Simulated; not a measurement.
# BaLiF3 (Pm-3m): the host for defect calculations, part 2 of 3

Aim: the runs on the perfect crystal BaLiF3 (Pm-3m) that a defect calculation needs first.

Plane-wave PAW DFT, PBEsol; relaxation of the host's cell and atoms; PAW set soft_1 (the session's first sound run).

So far. Step 3 (Dielectric tensors of the host): The electronic dielectric tensor is isotropic, 2.69. The static dielectric tensor is isotropic, 15.74.

## (4) Defect free supercell relaxed in its symmetry

This cell, the one that will hold the defects, is built from the relaxed host. Symmetry fixes every atom, so this run gives the energy of the symmetric cell at the supercell's k-points, the reference for the test of stability.

This step: plane-wave PAW DFT, PBEsol; relaxation of the defect-free supercell in its symmetry; PAW set soft_1.

System of this step: BaLiF3 (Pm-3m). Symmetry: Pm-3m, No. 221, cubic system. Conventional cell: a = 3.959 Å, b = 3.959 Å, c = 3.959 Å, α = 90.00°, β = 90.00°, γ = 90.00°. Nearest to Ba lie 12 F at 2.80 Å. Nearest to Li lie 6 F at 1.98 Å. F has 2 Li at 1.98 Å and 4 Ba at 2.80 Å nearest. Farther neighbours and most contacts between anions are not listed.

The input, pristine.symmetric/input.yaml:

```yaml
crystal:
  lattice:
    - [7.9170674401, 0.0, 0.0]
    - [0.0, 7.9170674401, 0.0]
    - [0.0, 0.0, 7.9170674401]
  atoms:
    - { symbol: Ba, position: [0.0, 0.0, 0.0] }
    - { symbol: Li, position: [0.25, 0.25, 0.25] }
    - { symbol: F, position: [0.0, 0.25, 0.25] }
    - { symbol: F, position: [0.25, 0.25, 0.0] }
    - { symbol: F, position: [0.25, 0.0, 0.25] }
    - { symbol: Ba, position: [0.0, 0.0, 0.5] }
    - { symbol: Li, position: [0.25, 0.25, 0.75] }
    - { symbol: F, position: [0.0, 0.25, 0.75] }
    - { symbol: F, position: [0.25, 0.25, 0.5] }
    - { symbol: F, position: [0.25, 0.0, 0.75] }
    - { symbol: Ba, position: [0.0, 0.5, 0.0] }
    - { symbol: Li, position: [0.25, 0.75, 0.25] }
    - { symbol: F, position: [0.0, 0.75, 0.25] }
    - { symbol: F, position: [0.25, 0.75, 0.0] }
    - { symbol: F, position: [0.25, 0.5, 0.25] }
    - { symbol: Ba, position: [0.0, 0.5, 0.5] }
    - { symbol: Li, position: [0.25, 0.75, 0.75] }
    - { symbol: F, position: [0.0, 0.75, 0.75] }
    - { symbol: F, position: [0.25, 0.75, 0.5] }
    - { symbol: F, position: [0.25, 0.5, 0.75] }
    - { symbol: Ba, position: [0.5, 0.0, 0.0] }
    - { symbol: Li, position: [0.75, 0.25, 0.25] }
    - { symbol: F, position: [0.5, 0.25, 0.25] }
    - { symbol: F, position: [0.75, 0.25, 0.0] }
    - { symbol: F, position: [0.75, 0.0, 0.25] }
    - { symbol: Ba, position: [0.5, 0.0, 0.5] }
    - { symbol: Li, position: [0.75, 0.25, 0.75] }
    - { symbol: F, position: [0.5, 0.25, 0.75] }
    - { symbol: F, position: [0.75, 0.25, 0.5] }
    - { symbol: F, position: [0.75, 0.0, 0.75] }
    - { symbol: Ba, position: [0.5, 0.5, 0.0] }
    - { symbol: Li, position: [0.75, 0.75, 0.25] }
    - { symbol: F, position: [0.5, 0.75, 0.25] }
    - { symbol: F, position: [0.75, 0.75, 0.0] }
    - { symbol: F, position: [0.75, 0.5, 0.25] }
    - { symbol: Ba, position: [0.5, 0.5, 0.5] }
    - { symbol: Li, position: [0.75, 0.75, 0.75] }
    - { symbol: F, position: [0.5, 0.75, 0.75] }
    - { symbol: F, position: [0.75, 0.75, 0.5] }
    - { symbol: F, position: [0.75, 0.5, 0.75] }
basis:
  ecutwfc: 420
  xc_grid: 2
hamiltonian:
  xc: pbesol
  pseudopotentials: { kind: paw, paw: { folder: soft_1 }, xc_functional: pbe }
kpoints:
  mp_grid: { grid: [1, 1, 1] }
scf:
  occupations: { method: fermi_dirac, width: 0.01 }
  max_iter: 100
  lower_state_search: "off"
output:
  forces: true
relax:
  f_tol: 0.015
  max_steps: 60
  escape_saddle: false
checkpoint:
  write: "../pristine.symmetric.run"
  compress: false
  write_wavefunctions: false
  write_every: 100000
```

Launch:

```bash
dft run input.yaml --threads 4 --pin off --max-ram 17899MiB --backend cpu --events-out ev --progress --plain --runs-dir out
```

Numbers of over 12 decimals in the logs are rounded to 6 here.

Log:

```text
[...]
Crystal: 40 atoms, lattice volume = 496.241 Å³
Basis set: ecut = 420 eV, 9771 PW (Γ), exchange–correlation on 108×108×108 points (8 copies of the dense FFT grid, shifted against one another)
Bands: 176, of which v1, the nominal top of the filled ones, is band 136 counted from 1 (135 counted from 0)
Symmetry: 384 space group operations
[...]
k-points: 1
[...]
SCF iter   1: F=—  HF=-67833.139143 eV  |F-HF|=—  |Δ(HF+E_count)|=         —  Δρ=1.37e-1  dr2=8.30e1  ethr=3.10e-3  ⟨swp⟩=6.0  Hψ=750  notcnv=0  defer=17
[...]
SCF iter   8: F=-67810.227410 eV  HF=-67810.227410 eV  |F-HF|=2.95e-8  |Δ(HF+E_count)|=   1.12e-6  Δρ=4.66e-6  dr2=7.94e-8  ethr=3.68e-11  ⟨swp⟩=3.0  Hψ=665  notcnv=0
SCF 1 converged in 8 iterations: F = -67810.227410 eV  dr2 = 7.94e-8
[...]
relax step   1: F+E_penalty+E_count = -67810.22740952 eV  Δ(F+E_penalty+E_count) = +0.000e0 eV  max|allowed force component| = 1.515e-24 eV/Å  Δτ_max = 0.0000 Å  (8 SCF iters, accepted)
SCF converged after 8 iterations
Free energy (F): -67810.227410 eV
[...]
Internal energy: -67810.227410 eV  (E = F + TS)
E sigma→0 (E₀):  -67810.227410 eV
Fermi energy:    8.365269 eV
[...]
--- Relaxed structure (1 steps of the walk, 1 accepted, 0 SCFs on fresh bases) ---
  F+E_penalty+E_count = -67810.22740952 eV   max|allowed force component| = 1.515e-24 eV/Å
  atoms:
    - { symbol: Ba, position: [0.0, 0.0, 0.0] }
    - { symbol: Li, position: [0.250000, 0.250000, 0.250000] }
    - { symbol: F, position: [0.0, 0.250000, 0.250000] }
    - { symbol: F, position: [0.250000, 0.250000, 0.0] }
    - { symbol: F, position: [0.250000, 0.0, 0.250000] }
    - { symbol: Ba, position: [0.0, 0.0, 0.500000] }
    - { symbol: Li, position: [0.250000, 0.250000, 0.75] }
    - { symbol: F, position: [0.0, 0.250000, 0.75] }
    - { symbol: F, position: [0.250000, 0.250000, 0.500000] }
    - { symbol: F, position: [0.250000, 0.0, 0.75] }
    - { symbol: Ba, position: [0.0, 0.500000, 0.0] }
    - { symbol: Li, position: [0.250000, 0.75, 0.250000] }
    - { symbol: F, position: [0.0, 0.75, 0.250000] }
    - { symbol: F, position: [0.250000, 0.75, 0.0] }
    - { symbol: F, position: [0.250000, 0.500000, 0.250000] }
    - { symbol: Ba, position: [0.0, 0.500000, 0.500000] }
    - { symbol: Li, position: [0.250000, 0.75, 0.75] }
    - { symbol: F, position: [0.0, 0.75, 0.75] }
    - { symbol: F, position: [0.250000, 0.75, 0.500000] }
    - { symbol: F, position: [0.250000, 0.500000, 0.75] }
    - { symbol: Ba, position: [0.500000, 0.0, 0.0] }
    - { symbol: Li, position: [0.75, 0.250000, 0.250000] }
    - { symbol: F, position: [0.500000, 0.250000, 0.250000] }
    - { symbol: F, position: [0.75, 0.250000, 0.0] }
    - { symbol: F, position: [0.75, 0.0, 0.250000] }
    - { symbol: Ba, position: [0.500000, 0.0, 0.500000] }
    - { symbol: Li, position: [0.75, 0.250000, 0.75] }
    - { symbol: F, position: [0.500000, 0.250000, 0.75] }
    - { symbol: F, position: [0.75, 0.250000, 0.500000] }
    - { symbol: F, position: [0.75, 0.0, 0.75] }
    - { symbol: Ba, position: [0.500000, 0.500000, 0.0] }
    - { symbol: Li, position: [0.75, 0.75, 0.250000] }
    - { symbol: F, position: [0.500000, 0.75, 0.250000] }
    - { symbol: F, position: [0.75, 0.75, 0.0] }
    - { symbol: F, position: [0.75, 0.500000, 0.250000] }
    - { symbol: Ba, position: [0.500000, 0.500000, 0.500000] }
    - { symbol: Li, position: [0.75, 0.75, 0.75] }
    - { symbol: F, position: [0.500000, 0.75, 0.75] }
    - { symbol: F, position: [0.75, 0.75, 0.500000] }
    - { symbol: F, position: [0.75, 0.500000, 0.75] }
```

Run time: 1.4 s. Hardware: 4 threads of Intel Xeon Platinum 8559C (Emerald Rapids), shared host; peak memory 0.65 GiB; 4.3 s of CPU time.

The forces vanish from the start, and no atom moves.

## (5) Defect free supercell relaxed from displaced atoms

This step: plane-wave PAW DFT, PBEsol; relaxation of the defect-free supercell from random displacements, a test of the host's stability; PAW set soft_1.

pristine.rattled/input.yaml, as its differences from pristine.symmetric/input.yaml of step 4:

```diff
@@ -62,6 +62,6 @@
   f_tol: 0.015
-  max_steps: 60
-  escape_saddle: false
+  max_steps: 120
+  random_displacement: { amplitude: 0.06, seed: 907 }
 checkpoint:
-  write: "../pristine.symmetric.run"
+  write: "../pristine.rattled.run"
   compress: false
```

Log:

```text
[...]
Crystal: 40 atoms, lattice volume = 496.241 Å³
Basis set: ecut = 420 eV, 9771 PW (Γ), exchange–correlation on 108×108×108 points (8 copies of the dense FFT grid, shifted against one another)
Bands: 176, of which v1, the nominal top of the filled ones, is band 136 counted from 1 (135 counted from 0)
Symmetry: 1 space group operations
k-points: 1
[...]
SCF iter   1: F=—  HF=-67832.883703 eV  |F-HF|=—  |Δ(HF+E_count)|=         —  Δρ=1.37e-1  dr2=8.32e1  ethr=3.10e-3  ⟨swp⟩=6.0  Hψ=757  notcnv=0  defer=26
[...]
SCF iter   9: F=-67809.932399 eV  HF=-67809.932400 eV  |F-HF|=9.09e-7  |Δ(HF+E_count)|=   2.72e-6  Δρ=2.17e-5  dr2=1.75e-6  ethr=2.07e-9  ⟨swp⟩=4.0  Hψ=523  notcnv=0
SCF 1 converged in 9 iterations: F = -67809.932399 eV  dr2 = 1.75e-6
[...]
relax step   1: F+E_penalty+E_count = -67809.93239861 eV  Δ(F+E_penalty+E_count) = +0.000e0 eV  max|allowed force component| = 4.689e-1 eV/Å  Δτ_max = 0.0000 Å  (9 SCF iters, dr2 threshold 5.63e-6 eV, accepted)
[...]
relax step   2: F+E_penalty+E_count = -67809.72943766 eV  Δ(F+E_penalty+E_count) = +2.030e-1 eV  max|allowed force component| = 1.175e0 eV/Å  Δτ_max = 0.1951 Å  (7 SCF iters, dr2 threshold 1.37e-5 eV, rejected (line search))
[...]
SCF iter   8: F=-67810.226836 eV  HF=-67810.226836 eV  |F-HF|=4.04e-8  |Δ(HF+E_count)|=   5.24e-7  Δρ=4.23e-6  dr2=6.91e-8  ethr=3.68e-11  ⟨swp⟩=4.0  Hψ=519  notcnv=0
SCF 3 converged in 8 iterations: F = -67810.226836 eV  dr2 = 6.91e-8
relax step   3: F+E_penalty+E_count = -67810.22683626 eV  Δ(F+E_penalty+E_count) = -2.944e-1 eV  max|allowed force component| = 1.339e-2 eV/Å  Δτ_max = 0.0721 Å  (8 SCF iters, accepted)
SCF converged after 8 iterations
Free energy (F): -67810.226836 eV
[...]
Internal energy: -67810.226836 eV  (E = F + TS)
E sigma→0 (E₀):  -67810.226836 eV
Fermi energy:    8.365329 eV
[...]
--- Forces (eV/Å), atoms counted from 1 ---
  atom   1  Ba     0.00549529    -0.00455693    -0.00641297
  atom   2  Li    -0.00187438    -0.00783847     0.00743989
  atom   3  F      0.00195876     0.00415139    -0.01190028
  atom   4  F      0.00285220     0.00120336     0.00191010
  atom   5  F      0.00308221    -0.00008434    -0.00550156
  atom   6  Ba    -0.00838577     0.00303187     0.00318954
  atom   7  Li    -0.00042873    -0.00266309    -0.00944803
  atom   8  F     -0.00319808    -0.00530696    -0.00718635
  atom   9  F      0.01103214     0.00157999     0.00284604
  atom  10  F     -0.00623837    -0.00394683     0.00655988
  atom  11  Ba     0.00133925    -0.00033706    -0.01273068
  atom  12  Li     0.00428770    -0.00956507     0.00051760
  atom  13  F      0.00351067     0.00649970     0.00464466
  atom  14  F      0.00332275     0.00330829     0.00222568
  atom  15  F     -0.00600185    -0.00299818    -0.00544628
  atom  16  Ba     0.00541113    -0.00308316     0.00731666
  atom  17  Li    -0.00177388    -0.00542758     0.00512115
  atom  18  F     -0.00458630     0.00910620     0.00123901
  atom  19  F      0.00258078     0.00285571     0.00357708
  atom  20  F      0.00352929     0.00477104     0.00351227
  atom  21  Ba    -0.00151978    -0.01196252     0.00132497
  atom  22  Li     0.00750955    -0.00235743     0.00760581
  atom  23  F      0.00088369    -0.01003632     0.00864202
  atom  24  F     -0.00064896     0.00392272     0.00112414
  atom  25  F     -0.00371703     0.01106151    -0.00036836
  atom  26  Ba    -0.00190416     0.00116831    -0.00135297
  atom  27  Li     0.00616611    -0.01028306    -0.00631793
  atom  28  F      0.00075349     0.00022385     0.00266761
  atom  29  F     -0.00522276     0.00061292    -0.00020427
  atom  30  F      0.00405804    -0.00316550     0.00144501
  atom  31  Ba    -0.00302070     0.01339247     0.00852275
  atom  32  Li    -0.00323304    -0.00829360     0.00568640
  atom  33  F      0.00268188     0.00925019    -0.00714683
  atom  34  F     -0.00877851     0.01069659    -0.00381154
  atom  35  F      0.00713784    -0.00887875    -0.00413218
  atom  36  Ba    -0.00325532    -0.00493503    -0.00463548
  atom  37  Li     0.00068228    -0.00229604     0.00275711
  atom  38  F     -0.00394654     0.01024047    -0.00873609
  atom  39  F     -0.00726289     0.00163975    -0.00211374
  atom  40  F     -0.00332283     0.00941112     0.00753189
  max |Σ_I F_I| component: 1.12e-4 eV/Å
--- Relaxed structure (3 steps of the walk, 2 accepted, 0 SCFs on fresh bases) ---
  F+E_penalty+E_count = -67810.22683626 eV   max|allowed force component| = 1.339e-2 eV/Å
  atoms:
    - { symbol: Ba, position: [-0.000871, 0.001115, -0.000760] }
    - { symbol: Li, position: [0.249329, 0.251351, 0.248966] }
    - { symbol: F, position: [-0.000881, 0.251397, 0.249317] }
    - { symbol: F, position: [0.249296, 0.250257, -0.000845] }
    - { symbol: F, position: [0.248725, 0.001037, 0.249838] }
    - { symbol: Ba, position: [-0.000303, 0.001028, 0.499134] }
    - { symbol: Li, position: [0.249204, 0.251155, 0.749342] }
    - { symbol: F, position: [-0.000630, 0.250265, 0.749760] }
    - { symbol: F, position: [0.248808, 0.251503, 0.499012] }
    - { symbol: F, position: [0.250507, 0.001013, 0.748223] }
    - { symbol: Ba, position: [-0.000620, 0.501129, -0.000545] }
    - { symbol: Li, position: [0.249276, 0.751307, 0.249056] }
    - { symbol: F, position: [-0.000678, 0.750216, 0.249024] }
    - { symbol: F, position: [0.249175, 0.751581, -0.000962] }
    - { symbol: F, position: [0.250005, 0.501062, 0.248627] }
    - { symbol: Ba, position: [-0.000836, 0.500993, 0.499033] }
    - { symbol: Li, position: [0.249396, 0.751030, 0.748953] }
    - { symbol: F, position: [-0.000454, 0.751409, 0.749030] }
    - { symbol: F, position: [0.249402, 0.750401, 0.499057] }
    - { symbol: F, position: [0.248569, 0.500811, 0.749555] }
    - { symbol: Ba, position: [0.499259, 0.001115, -0.000969] }
    - { symbol: Li, position: [0.748980, 0.251083, 0.248947] }
    - { symbol: F, position: [0.499258, 0.250727, 0.248827] }
    - { symbol: F, position: [0.749124, 0.251618, -0.000827] }
    - { symbol: F, position: [0.749845, 0.000649, 0.248113] }
    - { symbol: Ba, position: [0.499544, 0.001055, 0.499138] }
    - { symbol: Li, position: [0.749237, 0.251297, 0.749255] }
    - { symbol: F, position: [0.499273, 0.251709, 0.748958] }
    - { symbol: F, position: [0.749483, 0.249906, 0.499056] }
    - { symbol: F, position: [0.748414, 0.000956, 0.750039] }
    - { symbol: Ba, position: [0.499379, 0.500792, -0.001138] }
    - { symbol: Li, position: [0.749391, 0.751163, 0.248929] }
    - { symbol: F, position: [0.499282, 0.751358, 0.249276] }
    - { symbol: F, position: [0.749863, 0.749580, -0.000881] }
    - { symbol: F, position: [0.748455, 0.501120, 0.250113] }
    - { symbol: Ba, position: [0.499308, 0.501208, 0.499102] }
    - { symbol: Li, position: [0.749550, 0.750901, 0.749044] }
    - { symbol: F, position: [0.499562, 0.749720, 0.749552] }
    - { symbol: F, position: [0.749620, 0.751849, 0.499231] }
    - { symbol: F, position: [0.750206, 0.500605, 0.747942] }
```

Wall time 4.1 s (4 threads); peak memory 0.67 GiB; 13 s of CPU time.

The steps of the relaxation:

| step | energy less that of the first step (eV) | largest force component (eV/Å) |
| --- | --- | --- |
| 1 | 0.0000 | 0.4689 |
| 2 | 0.2030 | 1.1749 |
| 3 | -0.2944 | 0.0134 |

Relaxation step 2 was tried and not accepted.

The atoms that moved most (Å, from the sites as typed, ahead of the random displacement, the mean shift of all atoms taken out):

| atom | dx | dy | dz | length |
| --- | --- | --- | --- | --- |
| F40 | 0.007 | -0.003 | -0.009 | 0.012 |
| F34 | 0.004 | -0.011 | 0.000 | 0.012 |
| F10 | 0.009 | 0.000 | -0.007 | 0.012 |
| F35 | -0.007 | 0.001 | 0.008 | 0.011 |
| F38 | 0.002 | -0.010 | 0.003 | 0.011 |
| F30 | -0.007 | 0.000 | 0.007 | 0.010 |
| F25 | 0.004 | -0.002 | -0.008 | 0.009 |
| F29 | 0.001 | -0.008 | 0.000 | 0.008 |

The relaxed structure:

```xyz
40
Lattice="7.9171 0.0000 0.0000 0.0000 7.9171 0.0000 0.0000 0.0000 7.9171" Properties=species:S:1:pos:R:3 pbc="T T T"
Ba   -0.0069    0.0088   -0.0060
Li    1.9740    1.9900    1.9711
F    -0.0070    1.9903    1.9739
F     1.9737    1.9813   -0.0067
F     1.9692    0.0082    1.9780
Ba   -0.0024    0.0081    3.9517
Li    1.9730    1.9884    5.9326
F    -0.0050    1.9814    5.9359
F     1.9698    1.9912    3.9507
F     1.9833    0.0080    5.9237
Ba   -0.0049    3.9675   -0.0043
Li    1.9735    5.9481    1.9718
F    -0.0054    5.9395    1.9715
F     1.9727    5.9503   -0.0076
F     1.9793    3.9669    1.9684
Ba   -0.0066    3.9664    3.9509
Li    1.9745    5.9460    5.9295
F    -0.0036    5.9490    5.9301
F     1.9745    5.9410    3.9511
F     1.9679    3.9650    5.9343
Ba    3.9527    0.0088   -0.0077
Li    5.9297    1.9878    1.9709
F     3.9527    1.9850    1.9700
F     5.9309    1.9921   -0.0065
F     5.9366    0.0051    1.9643
Ba    3.9549    0.0084    3.9517
Li    5.9318    1.9895    5.9319
F     3.9528    1.9928    5.9296
F     5.9337    1.9785    3.9511
F     5.9252    0.0076    5.9381
Ba    3.9536    3.9648   -0.0090
Li    5.9330    5.9470    1.9708
F     3.9529    5.9485    1.9735
F     5.9367    5.9345   -0.0070
F     5.9256    3.9674    1.9802
Ba    3.9531    3.9681    3.9514
Li    5.9342    5.9449    5.9302
F     3.9551    5.9356    5.9343
F     5.9348    5.9524    3.9524
F     5.9394    3.9633    5.9215
```

The relaxation ends 7.4 meV an atom lower than the displaced start, with a largest force component of 0.013 eV/Å.

[end of part 2 of 3]

[Logs are printed without paths, hosts, clocks, repeated set-up lines and the standing remarks that a program may print on its own settings, such as how far it seeks lower states.]

[Hosts, paths, dates, database ids (printed as entryN), source tags and the programs' standing remarks are cut or masked in the printed files.]

[Runs of the host that timed out are not shown.]

[For some hosts the program warned that the k-mesh of the response run may be too coarse for force constants and the static dielectric constant; such warnings are not always shown.]
